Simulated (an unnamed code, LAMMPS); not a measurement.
# Settings and their price: liquid mixture of methyl acetate and ethanol at 300 K (83 atoms)

Density of this cell: 0.810 g/cm³. The cell holds 83 atoms: 19 C, 10 O and 54 H. Its edges and angles: a = 9.681 Å, b = 9.681 Å, c = 9.681 Å, α = 90.0°, β = 90.0°, γ = 90.0°. 1 methyl acetate, 8 ethanol placed at random, at 0.81 g/cm³; overlaps pushed apart, then 10 ps at 450 K with MMFF94 bonds, angles, torsions, charges and radii (Halgren, J. Comput. Chem. 17, 490 (1996)) in harmonic and 12-6 forms. Snapshot after 20 ps at 300 K and fixed volume.

Geometry: as in the input.

Reference run: Kohn-Sham DFT, PBE+D4, PAW (set soft_2), plane waves (unnamed code), cutoff 420 eV, Γ point, fermi-dirac smearing of 0.05 eV.

| Quantity | Value |
| --- | --- |
| r.m.s. force component | 0.8797 eV/Å |
| pressure | 2.425 GPa |
| gap (highest filled to lowest empty level) | 4.184 eV |
| SCF cycles | 9 |
| time | 24 s on 4 threads of Arm Neoverse N1, shared host |

**Question.** The same geometry is run again with each of these changes. How far do the results move, and how long does each run take?
- support functions low
- JTH PAW set (1380 eV)
- cutoff 200 eV
- dispersion D3(BJ)+ATM
- support functions high
- functional BLYP+D4
- scf.convergence.dr2_threshold = 1e-05

Each row is set against the plane-wave reference (Kohn-Sham DFT, PBE+D4, PAW (set soft_2), plane waves; r.m.s. force component 0.880 eV/Å). Energies are set beside the reference only for runs with its functional, potentials and electron count. The program adds a Pulay correction for the finite basis to its stress, so pressure follows the cutoff otherwise than in a code without one. Times are for 4 threads of Arm Neoverse N1, shared host. The reference's time includes grids, which some other runs skip.

| run | Δ force, r.m.s. (meV/Å) | share of r.m.s. force (%) | Δ energy (meV/atom) | Δ pressure (GPa) | Δ gap (eV) | cycles | time | host memory (GiB) |
| --- | --- | --- | --- | --- | --- | --- | --- | --- |
| reference | - | - | - | - | - | 9 | 24 s | 0.87 |
| support functions low | 8.21 | 0.933 | -4.06 | -0.0425 | 2.0e-4 | 12 | 2.6 min | 1.6 |
| JTH PAW set (1380 eV) | 25.1 | 2.85 | - | 0.0141 | -0.017 | 12 | 2.3 min | 6.9 |
| cutoff 200 eV | 679 | 77.2 | 1346 | 1.47 | 0.139 | 11 | 11 s | 0.42 |
| dispersion D3(BJ)+ATM | 2.76 | 0.314 | - | -0.0232 | 0 | 9 | 20 s | 0.87 |
| support functions high | 8.27 | 0.940 | -4.11 | -0.0441 | 0 | 48 | 31 min | 7.5 |
| functional BLYP+D4 | 126 | 14.4 | - | 0.0698 | 0.0169 | 13 | 44 s | 0.88 |
| scf.convergence.dr2_threshold = 1e-05 | 0.148 | 0.0168 | 0 | -1.0e-4 | 4.0e-4 | 7 | 25 s | 0.86 |

Among the changes of functional, dispersion, potentials or spin set against this reference, functional BLYP+D4 moves the forces most, by 126 meV/Å r.m.s. (14 %). Among numerical settings the force difference runs from 0.15 meV/Å (scf.convergence.dr2_threshold = 1e-05) to 679 meV/Å (cutoff 200 eV). At 83 atoms the fastest of the runs at a preset level, support functions low, takes roughly 6.4 times the time of plane waves (whose run also made extra analyses, so the like-for-like ratio is larger), in 12 SCF cycles against 9. Differences between support functions and plane waves include what basis error the plane-wave run still has. 

[Hosts, paths, dates, database ids (printed as entryN), source tags and the programs' standing remarks are cut or masked in the printed files.]

[The MMFF94 radii named for the starting cell were scaled by 0.96; in molecules described by MMFF94, hydrogen bound to N, O or S took a small fixed 12-6 site in their place.]
